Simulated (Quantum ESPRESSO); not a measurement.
## Iridium: vibrational entropy S against temperature, fitted and tested on a withheld row

The database entry behind the starting cell differs from later determinations by our own check (0.1 to 0.3 % short, probably kX units), so it need not match the best structure at ambient conditions.

System: Iridium, 1 Ir in the cell, space group Fm-3m. Cell as run: a = 2.694, b = 2.694, c = 2.694 Å, angles 60.0, 60.0, 60.0°, 1 atoms. From the study “Iridium (Fm-3m): phonons by linear response”.

Method: DFT LDA, scalar-relativistic, plane waves, PseudoDojo norm-conserving pseudopotentials (Quantum ESPRESSO 7.5). Settings shared by all rows: cutoff 68 Ry, 16×16×16 k-mesh, Marzari-Vanderbilt occupations, smearing width 0.02 Ry, 4×4×4 q-mesh, acoustic sum rule “simple”, DOS mesh 20×20×20. These are harmonic frequencies at zero temperature: anharmonic shifts and linewidths and thermal expansion are left out. Spin-orbit coupling is left out, which can matter for the heavy elements here.

Harmonic thermodynamic functions per atom, summed over the density of states scaled to three modes an atom; melting is ignored.

The table, with one value held back:

| temperature (K) | vibrational entropy S (J/mol-atom/K) |
| --- | --- |
| 0 | 0.00 |
| 50 | 2.67 |
| 100 | 11.35 |
| 200 | 25.53 |
| 300 | 35.00 |
| 400 | 41.95 |
| 500 | 47.41 |
| 600 | 51.90 |
| 700 | ? |
| 800 | 59.01 |
| 900 | 61.94 |
| 1000 | 64.55 |

What vibrational entropy S should the row at temperature = 700 K hold? Fit a suitable law to the other rows.

**Law.** At high temperature the harmonic entropy is S = 3R [ln(T/θ₀) + 1] + b/T², with kθ₀ the geometric mean of ħω, so S − 3R ln T is a straight line in 1/T² (3R = 24.943 J/(mol K), T in K). Only rows from 300 K up are used. In symbols, S − 3R ln T = c0 + c1 (10⁴/T²), with vibrational entropy S in J/mol-atom/K.

**Fit.** Least squares on 7 rows: the means are 0.0399084 for 10⁴/T² and -107.607 for S − 3R ln T; the sums about the means are Sxx = 0.00797109 and Sxy = 0.0378059. So c1 = Sxy/Sxx = 4.7429 and c0 = -107.607 − c1 × 0.0399084 = -107.796.

| temperature (K) | 10⁴/T² | S − 3R ln T | computed | fit | computed − fit |
| --- | --- | --- | --- | --- | --- |
| 300 | 0.11111 | -107.2717 | 35.00 | 35.003 | -0.003 |
| 400 | 0.0625 | -107.4975 | 41.95 | 41.948 | 0.002 |
| 500 | 0.04 | -107.6035 | 47.41 | 47.407 | 0.003 |
| 600 | 0.027778 | -107.6612 | 51.90 | 51.897 | 0.003 |
| 800 | 0.015625 | -107.7269 | 59.01 | 59.015 | -0.005 |
| 900 | 0.012346 | -107.7349 | 61.94 | 61.937 | 0.003 |
| 1000 | 0.01 | -107.7529 | 64.55 | 64.554 | -0.004 |

The intercept is 3R (1 − ln θ₀), so θ₀ = exp(1 − c0/3R) = 205 K, or 142 cm⁻¹.

**Prediction.** At temperature = 700 K, 10⁴/T² = 0.020408, the fit gives S − 3R ln T = -107.6992, so the law predicts 55.707 J/mol-atom/K. The computed value is 55.71 J/mol-atom/K, within one unit of its last digit of the prediction. The row lies between fitted rows, so this is an interpolation.

Measured cost of this study's runs, whether or not they are used above (LDA, Ir, 1 atom, k-mesh 16×16×16, cutoff 68 Ry), on shared hosts:

| program | run | q-mesh | hardware | wall time |
| --- | --- | --- | --- | --- |
| Quantum ESPRESSO's pw.x | SCF | – | 4 MPI ranks of Arm Neoverse V1 | 7.9 s |
| Quantum ESPRESSO's ph.x | phonons by linear response | 4×4×4 | 4 MPI ranks of Arm Neoverse V1 | 55 min |
| Quantum ESPRESSO's matdyn.x | phonon density of states | 4×4×4 | 1 thread of Arm Neoverse V1 | 3.8 s |

Each time is that of one step. Some steps read the files of earlier runs, which need not all be listed here.

[Hosts, paths, dates, database ids (printed as entryN), source tags and the programs' standing remarks are cut or masked in the printed files.]
